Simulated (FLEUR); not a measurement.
# MnCO3: which magnetic order is lowest

A self-consistent run ends on one state, which hangs on the start. Several orders of MnCO3 are started in FLEUR and their energies compared.

Main program and level: FLEUR MaX-R8.1; PBE with U = 4 eV on Mn d; all-electron FLAPW, Dirac cores, scalar-relativistic bands.

**1. The structure**

It takes space group R3c (No. 161, trigonal). The conventional cell has a = 4.778 Å, b = 4.778 Å, c = 15.508 Å, α = 90.00°, β = 90.00°, γ = 120.00°. Nearest to Mn lie 6 O at 2.18 to 2.19 Å. Nearest to C lie 3 O at 1.29 Å. O has 1 C at 1.29 Å and 2 Mn at 2.18 to 2.19 Å nearest. Farther neighbours and most contacts between anions are not listed.

As a file:

```
Mn C O
1.0
     2.38890    1.37923    5.16918
    -2.38890    1.37923    5.16918
     0.00000   -2.75846    5.16918
Mn C O
2 2 6
Direct
  0.98988 0.98988 0.98988
  0.48988 0.48988 0.48988
  0.74032 0.74032 0.74032
  0.24032 0.24032 0.24032
  0.24104 0.51014 0.96950
  0.96950 0.24104 0.51014
  0.51014 0.96950 0.24104
  0.46950 0.01014 0.74104
  0.01014 0.74104 0.46950
  0.74104 0.46950 0.01014
```

The cell comes from a database of computed structures and need not be the stable phase.

**2. Order 1, typed as ferro ++**

The parallel start is the test of whether parallel moments hold. The U counters the self-interaction that shrinks the moments of a localised shell.

inpgen writes inp.xml from crystal.txt; cutoffs, mixing, functional, smearing and local orbitals are then set in the file. The k list default-1 (kpts.xml, not shown) is a Γ-centred 6×6×6 mesh; where the ranks do not divide the number of points, some are split in two of half the weight.

inp.xml

```
<?xml version="1.0" encoding="UTF-8" standalone="no"?>
<fleurInput fleurInputVersion="0.39">
   <comment>
      MnCO3
   </comment>
   <calculationSetup>
      <cutoffs Kmax="4.4" Gmax="13.2" GmaxXC="13.2" numbands="0"/>
      <scfLoop itmax="120" minDistance="0.0001" maxIterBroyd="15" imix="Anderson" alpha="0.05" precondParam="0.0" spinf="2.0" sdNocoIR="T"/>
      <coreElectrons ctail="T" frcor="F" kcrel="0" coretail_lmax="0"/>
      <xcFunctional name="pbe" relativisticCorrections="F"/>
      <magnetism jspins="2"/>
      <soc l_soc="F" theta="0.0" phi="0.0" spav="F"/>
      <expertModes spex="0" secvar="F"/>
      <geometryOptimization l_f="F" forcealpha="1.0" forcemix="BFGS" epsdisp="0.00001" epsforce="0.00001"/>
      <ldaU l_linMix="F" mixParam="0.05" spinf="1.0"/>
   </calculationSetup>
   <cell>
      <bzIntegration valenceElectrons="74.0" mode="hist" fermiSmearingEnergy="0.00183747">
         <kPointListSelection listName="default-1"/>
         <xi:include xmlns:xi="http://www.w3.org/2001/XInclude" href="kpts.xml"> </xi:include>
      </bzIntegration>
      <xi:include xmlns:xi="http://www.w3.org/2001/XInclude" href="sym.xml"> </xi:include>
      <bulkLattice scale="1.0">
         <bravaisMatrix>
            <row-1>    4.5143625967583771     2.6063684604589090     9.7683304498481807</row-1>
            <row-2>   -4.5143625967583771     2.6063684604589090     9.7683304498481807</row-2>
            <row-3>    0.0000000000000000    -5.2127369209178180     9.7683304498481807</row-3>
         </bravaisMatrix>
      </bulkLattice>
   </cell>
   <atomSpecies>
      <species name="Manganese 4.501" element="Mn" atomicNumber="25">
         <mtSphere radius="2.8" gridPoints="925" logIncrement="0.013"/>
         <atomicCutoffs lmax="10" lnonsphr="8"/>
         <electronConfig flipSpins="F">
            <coreConfig>(1s1/2) (2s1/2) (2p1/2) (2p3/2)</coreConfig>
            <valenceConfig>(3s1/2) (3p1/2) (3p3/2) (4s1/2) (3d3/2) (3d5/2)</valenceConfig>
            <stateOccupation state="(3d3/2)" spinUp="1.7505" spinDown="0.2495"/>
            <stateOccupation state="(3d5/2)" spinUp="3.0" spinDown="0.0"/>
         </electronConfig>
         <energyParameters s="4" p="4" d="3" f="4"/>
         <ldaU l="2" U="4.0" J="0.0" l_amf="F"/>
         <lo type="SCLO" l="0" n="3" eDeriv="0"/>
         <lo type="SCLO" l="1" n="3" eDeriv="0"/>
      </species>
      <species name="Carbon (C)" element="C" atomicNumber="6">
         <mtSphere radius="1.19" gridPoints="395" logIncrement="0.025"/>
         <atomicCutoffs lmax="6" lnonsphr="4"/>
         <electronConfig flipSpins="F">
            <coreConfig>(1s1/2)</coreConfig>
            <valenceConfig>(2s1/2) (2p1/2) (2p3/2)</valenceConfig>
            <stateOccupation state="(2p1/2)" spinUp="0.333333" spinDown="0.333333"/>
            <stateOccupation state="(2p3/2)" spinUp="0.666667" spinDown="0.666667"/>
         </electronConfig>
         <energyParameters s="2" p="2" d="3" f="4"/>
      </species>
      <species name="Oxygen (O)" element="O" atomicNumber="8">
         <mtSphere radius="1.19" gridPoints="395" logIncrement="0.026"/>
         <atomicCutoffs lmax="6" lnonsphr="4"/>
         <electronConfig flipSpins="F">
            <coreConfig>(1s1/2)</coreConfig>
            <valenceConfig>(2s1/2) (2p1/2) (2p3/2)</valenceConfig>
            <stateOccupation state="(2p1/2)" spinUp="0.666667" spinDown="0.666667"/>
            <stateOccupation state="(2p3/2)" spinUp="1.333333" spinDown="1.333333"/>
         </electronConfig>
         <energyParameters s="2" p="2" d="3" f="4"/>
      </species>
   </atomSpecies>
   <atomGroups>
      <atomGroup species="Manganese 4.501">
         <relPos label="                   1">-.0101237200 -.0101237200 -.0101237200</relPos>
         <relPos label="                   2">.4898762800 .4898762800 .4898762800</relPos>
         <force calculate="T" relaxXYZ="TTT"/>
      </atomGroup>
      <atomGroup species="Carbon (C)">
         <relPos label="                   3">-.2596787900 -.2596787900 -.2596787900</relPos>
         <relPos label="                   4">.2403212100 .2403212100 .2403212100</relPos>
         <force calculate="T" relaxXYZ="TTT"/>
      </atomGroup>
      <atomGroup species="Oxygen (O)">
         <relPos label="                   5">.2410439500 -.4898554200 -.0305003100</relPos>
         <relPos label="                   6">-.0305003100 .2410439500 -.4898554200</relPos>
         <relPos label="                   7">-.4898554200 -.0305003100 .2410439500</relPos>
         <relPos label="                   8">.4694996900 .0101445800 -.2589560500</relPos>
         <relPos label="                   9">.0101445800 -.2589560500 .4694996900</relPos>
         <relPos label="                  10">-.2589560500 .4694996900 .0101445800</relPos>
         <force calculate="T" relaxXYZ="TTT"/>
      </atomGroup>
   </atomGroups>
   <output dos="F" band="F" slice="F">
      <bandDOS minEnergy="-.5*Htr" maxEnergy="0.5*Htr" sigma="0.015" storeEVData="T"/>
      <plotting iplot="0" polar="F">
         <plot TwoD="T" vec1="  1.0  0.0  0.0" vec2="  0.0  1.0  0.0" vec3="  0.0  0.0  1.0" zero="  0.0  0.0  0.0" file="plot"/>
      </plotting>
      <moessbauerParams electricFieldGradient="F" isomerShift="F" coreHyperfine="F" valenceHyperfine="F"/>
   </output>
</fleurInput>
```

crystal.txt

```
MnCO3
&input film=F cartesian=F /
2.38889780799  1.37923079251  5.16917786270
-2.38889780799  1.37923079251  5.16917786270
0.00000000000  -2.75846158502  5.16917786270
1.8897261246
1.0 1.0 1.0

10
25 0.98987628000  0.98987628000  0.98987628000 : 4.501
25 0.48987628000  0.48987628000  0.48987628000 : 4.501
6 0.74032121000  0.74032121000  0.74032121000
6 0.24032121000  0.24032121000  0.24032121000
8 0.24104395000  0.51014458000  0.96949969000
8 0.96949969000  0.24104395000  0.51014458000
8 0.51014458000  0.96949969000  0.24104395000
8 0.46949969000  0.01014458000  0.74104395000
8 0.01014458000  0.74104395000  0.46949969000
8 0.74104395000  0.46949969000  0.01014458000

&kpt div1=6 div2=6 div3=6 gamma=T /
```

Command:

```bash
$ OMP_NUM_THREADS=1 inpgen -f crystal.txt > inpgen.log  # inp.xml is then edited as shown
$ OMP_NUM_THREADS=1 mpirun -n 4 fleur_MPI > fleur.log
```

What it wrote:

```text
Welcome to FLEUR        (www.flapw.de)
      MaX-Release 8.1          (www.max-centre.eu)

 ========== k-point set info ==========
 Selected k-point list: default-1
 k-point list type: mesh
 6 x 6 x 6
 Number of k points: 32

 ------------Calculation Setup---------------------------
 Number of MPI-tasks      :            4
 Number of PE/node        :            4
 Number of OMP-threads    :            1
 k-points in parallel     :            4
 pe's per k-point         :            1
 No of k-point loops      :            8
 Eigenvalue solver        :       lapack
 Number of basis functions:         1066
 Approximate size of matrices (H+S) per k-point:         0.034 GB
 --------------------------------------------------------
 no density matrix found ... skipping LDA+U
Nuclear radius smaller than smallest radial mesh point for atom type 2 -- skipping its core isomer shift
 Reset of history
 Iteration:     1   Distance:      23.30205957 me/bohr^3
Nuclear radius smaller than smallest radial mesh point for atom type 2 -- skipping its core isomer shift
 Iteration:     2   Distance:      21.47846677 me/bohr^3
Nuclear radius smaller than smallest radial mesh point for atom type 2 -- skipping its core isomer shift
 Iteration:     3   Distance:      19.66926967 me/bohr^3
Nuclear radius smaller than smallest radial mesh point for atom type 2 -- skipping its core isomer shift
 Iteration:     4   Distance:      10.92441846 me/bohr^3
Nuclear radius smaller than smallest radial mesh point for atom type 2 -- skipping its core isomer shift
 Iteration:     5   Distance:       4.81106077 me/bohr^3
Nuclear radius smaller than smallest radial mesh point for atom type 2 -- skipping its core isomer shift
 Iteration:     6   Distance:       2.07927803 me/bohr^3
Nuclear radius smaller than smallest radial mesh point for atom type 2 -- skipping its core isomer shift
 Iteration:     7   Distance:       0.57000342 me/bohr^3
Nuclear radius smaller than smallest radial mesh point for atom type 2 -- skipping its core isomer shift
 Iteration:     8   Distance:       0.36446930 me/bohr^3
Nuclear radius smaller than smallest radial mesh point for atom type 2 -- skipping its core isomer shift
 Iteration:     9   Distance:       0.06483971 me/bohr^3
Nuclear radius smaller than smallest radial mesh point for atom type 2 -- skipping its core isomer shift
 Iteration:    10   Distance:       0.03035166 me/bohr^3
Nuclear radius smaller than smallest radial mesh point for atom type 2 -- skipping its core isomer shift
 Iteration:    11   Distance:       0.01554888 me/bohr^3
Nuclear radius smaller than smallest radial mesh point for atom type 2 -- skipping its core isomer shift
 Iteration:    12   Distance:       0.00654620 me/bohr^3
Nuclear radius smaller than smallest radial mesh point for atom type 2 -- skipping its core isomer shift
 Iteration:    13   Distance:       0.00292551 me/bohr^3
Nuclear radius smaller than smallest radial mesh point for atom type 2 -- skipping its core isomer shift
 Iteration:    14   Distance:       0.00066918 me/bohr^3
Nuclear radius smaller than smallest radial mesh point for atom type 2 -- skipping its core isomer shift
 Iteration:    15   Distance:       0.00069095 me/bohr^3
Nuclear radius smaller than smallest radial mesh point for atom type 2 -- skipping its core isomer shift
 Iteration:    16   Distance:       0.00007029 me/bohr^3

 ********************************************************************
 Run finished successfully
 Stop message:
   all done
 ********************************************************************

--- out.xml (last complete iteration) ---
<iteration numberForCurrentRun="   16" overallNumber="   16">
         [... left out ...]
         <bandgap value="3.5786298098" units="eV"/>
         <sumValenceSingleParticleEnergies value="3.9283658640" units="Htr"/>
         <FermiEnergy value="0.7170136663" units="Htr"/>
         <valenceDensity>
            <mtCharges spin="1">
               <mtCharge atomType="1" total="9.6839167" s="1.2014903" p="3.2870032" d="5.0453880" f="0.0890410"/>
               <mtCharge atomType="2" total="0.7820573" s="0.2463271" p="0.5035339" d="0.0277485" f="0.0033731"/>
               <mtCharge atomType="3" total="1.8595562" s="0.5703962" p="1.2832387" d="0.0051458" f="0.0006470"/>
            </mtCharges>
            <mtCharges spin="2">
               <mtCharge atomType="1" total="4.9076047" s="1.1670023" p="3.2563499" d="0.3335003" f="0.0890724"/>
               <mtCharge atomType="2" total="0.7667843" s="0.2439991" p="0.4912123" d="0.0271823" f="0.0033284"/>
               <mtCharge atomType="3" total="1.8312381" s="0.5647654" p="1.2613158" d="0.0044412" f="0.0005936"/>
            </mtCharges>
            <spinDependentCharge spin="1" total="42.0000000" interstitial="9.9107152" mtSpheres="32.0892848"/>
            <spinDependentCharge spin="2" total="32.0000000" interstitial="9.6637933" mtSpheres="22.3362067"/>
            <totalCharge value="74.0000000000"/>
         </valenceDensity>
         [... left out ...]
         <allElectronCharges>
            <spinDependentCharge spin="1" total="60.0000000" interstitial="9.9114423" mtSpheres="50.0885577"/>
            <spinDependentCharge spin="2" total="50.0000000" interstitial="9.6645197" mtSpheres="40.3354803"/>
            <totalCharge value="109.9999999899"/>
         </allElectronCharges>
         <magneticMomentsInMTSpheres units="muBohr">
            <globalMagMoment atomType="1" vec="0.00000   0.00000   4.77631"/>
            <localMagMoment atomType="1" vec="0.00000   0.00000   4.77631"/>
            <globalMagMoment atomType="2" vec="0.00000   0.00000   0.01527"/>
            <localMagMoment atomType="2" vec="0.00000   0.00000   0.01527"/>
            <globalMagMoment atomType="3" vec="0.00000   0.00000   0.02832"/>
            <localMagMoment atomType="3" vec="0.00000   0.00000   0.02832"/>
         </magneticMomentsInMTSpheres>
         <moessbauerParams unitsHFF="kG" unitsIS="e/bohr^3" unitsEFG="Htr/bohr^2">
         </moessbauerParams>
         <totalEnergy value="    -2844.7652895153" units="Htr">
            <sumOfEigenvalues value="    -1559.6293471639">
               <coreElectrons value="-1563.5577130279"/>
               <valenceElectrons value="3.9283658640"/>
            </sumOfEigenvalues>
            <densityCoulombPotentialIntegral value="-4214.6408978526"/>
            <densityEffectivePotentialIntegral value="-4430.4629205348"/>
            <chargeDenXCDenIntegral value="-166.8769435581"/>
            <FockExchangeEnergyValence value="0.0000000000"/>
            <FockExchangeEnergyCore value="0.0000000000"/>
            <atomTypeDependentContributions atomType="1">
               <electronNucleiInteractionDifferentMTs value="2769.0273181733"/>
               <MadelungTerm value="-23.3062716869"/>
            </atomTypeDependentContributions>
            <atomTypeDependentContributions atomType="2">
               <electronNucleiInteractionDifferentMTs value="80.5805889983"/>
               <MadelungTerm value="-12.3931988999"/>
            </atomTypeDependentContributions>
            <atomTypeDependentContributions atomType="3">
               <electronNucleiInteractionDifferentMTs value="502.5827260223"/>
               <MadelungTerm value="-54.2661925765"/>
            </atomTypeDependentContributions>
            <dftUCorrection value="-0.7548259554"/>
            <tkbTimesEntropy value="0.0000000000"/>
            <freeEnergy value="-2844.7652895153"/>
            <extrapolationTo0K value="-2844.7652895153"/>
         </totalEnergy>
         <ldaUDensityMatrix>
            <densityMatrixFor spin="1" atomType="1" uIndex="1" l="2" U="4.00000000" J="0.00000000">
               (+1.00209,+0.00000) (+0.00000,+0.00000) (+0.00000,+0.00000) (+0.02769,-0.01706) (+0.00000,+0.00000)
               (+0.00000,+0.00000) (+1.02931,+0.00000) (+0.00000,+0.00000) (+0.00000,+0.00000) (-0.02769,+0.01706)
               (+0.00000,+0.00000) (+0.00000,+0.00000) (+0.98261,+0.00000) (+0.00000,+0.00000) (+0.00000,+0.00000)
               (+0.02769,+0.01706) (+0.00000,+0.00000) (+0.00000,+0.00000) (+1.02931,+0.00000) (+0.00000,+0.00000)
               (+0.00000,+0.00000) (-0.02769,-0.01706) (+0.00000,+0.00000) (+0.00000,+0.00000) (+1.00208,+0.00000)
            </densityMatrixFor>
            <densityMatrixFor spin="2" atomType="1" uIndex="1" l="2" U="4.00000000" J="0.00000000">
               (+0.05560,+0.00000) (+0.00000,+0.00000) (+0.00000,+0.00000) (+0.04478,-0.03043) (+0.00000,+0.00000)
               (+0.00000,+0.00000) (+0.09842,+0.00000) (+0.00000,+0.00000) (+0.00000,+0.00000) (-0.04478,+0.03043)
               (+0.00000,+0.00000) (+0.00000,+0.00000) (+0.02546,+0.00000) (+0.00000,+0.00000) (+0.00000,+0.00000)
               (+0.04478,+0.03043) (+0.00000,+0.00000) (+0.00000,+0.00000) (+0.09843,+0.00000) (+0.00000,+0.00000)
               (+0.00000,+0.00000) (-0.04478,-0.03043) (+0.00000,+0.00000) (+0.00000,+0.00000) (+0.05558,+0.00000)
            </densityMatrixFor>
         </ldaUDensityMatrix>
         <ldaUDensityMatrixConvergence>
            <distance spin="1" distance="0.000000"/>
            <distance spin="2" distance="0.000001"/>
         </ldaUDensityMatrixConvergence>
         <densityConvergence units="me/bohr^3">
            <chargeDensity spin="1" distance="0.0000365631"/>
            <chargeDensity spin="2" distance="0.0000454111"/>
            <overallChargeDensity distance="0.0000702908"/>
            <spinDensity distance="0.0000430960"/>
         </densityConvergence>
      </iteration>
```

It took 4.4 min on 4 MPI ranks of Intel Xeon Platinum 8488C (Sapphire Rapids), shared host; peak memory 0.64 GiB.

Spin moment in the muffin-tin sphere by atom:

```
atom  spin moment in the muffin-tin sphere (μB)
 Mn1                                       4.78
 Mn2                                       4.78
  C3                                       0.02
  C4                                       0.02
  O5                                       0.03
  O6                                       0.03
  O7                                       0.03
  O8                                       0.03
  O9                                       0.03
 O10                                       0.03
```

Numbers from this step:

| Quantity | Value |
| --- | --- |
| free energy | -77410.0071 eV |
| program's band gap on this mesh (in a metal only a level spacing) | 3.579 eV |
| magnetization | 10 μB |
| final state | ferromagnetic |

After 16 cycles the largest moment stands at 4.78 μB.

[end of part 1 of 3]

[Logs and program files are shortened in this print: banners, set-up blocks, solver, clock and traceback lines can be left out without a mark of their own.]

[Logs are printed without paths, hosts, clocks, repeated set-up lines and the standing remarks that a program may print on its own settings, such as how far it seeks lower states.]

[Hosts, paths, dates, database ids (printed as entryN), source tags and the programs' standing remarks are cut or masked in the printed files.]

[Where a cell is said to come from a database of computed structures, the database is the Materials Project.]
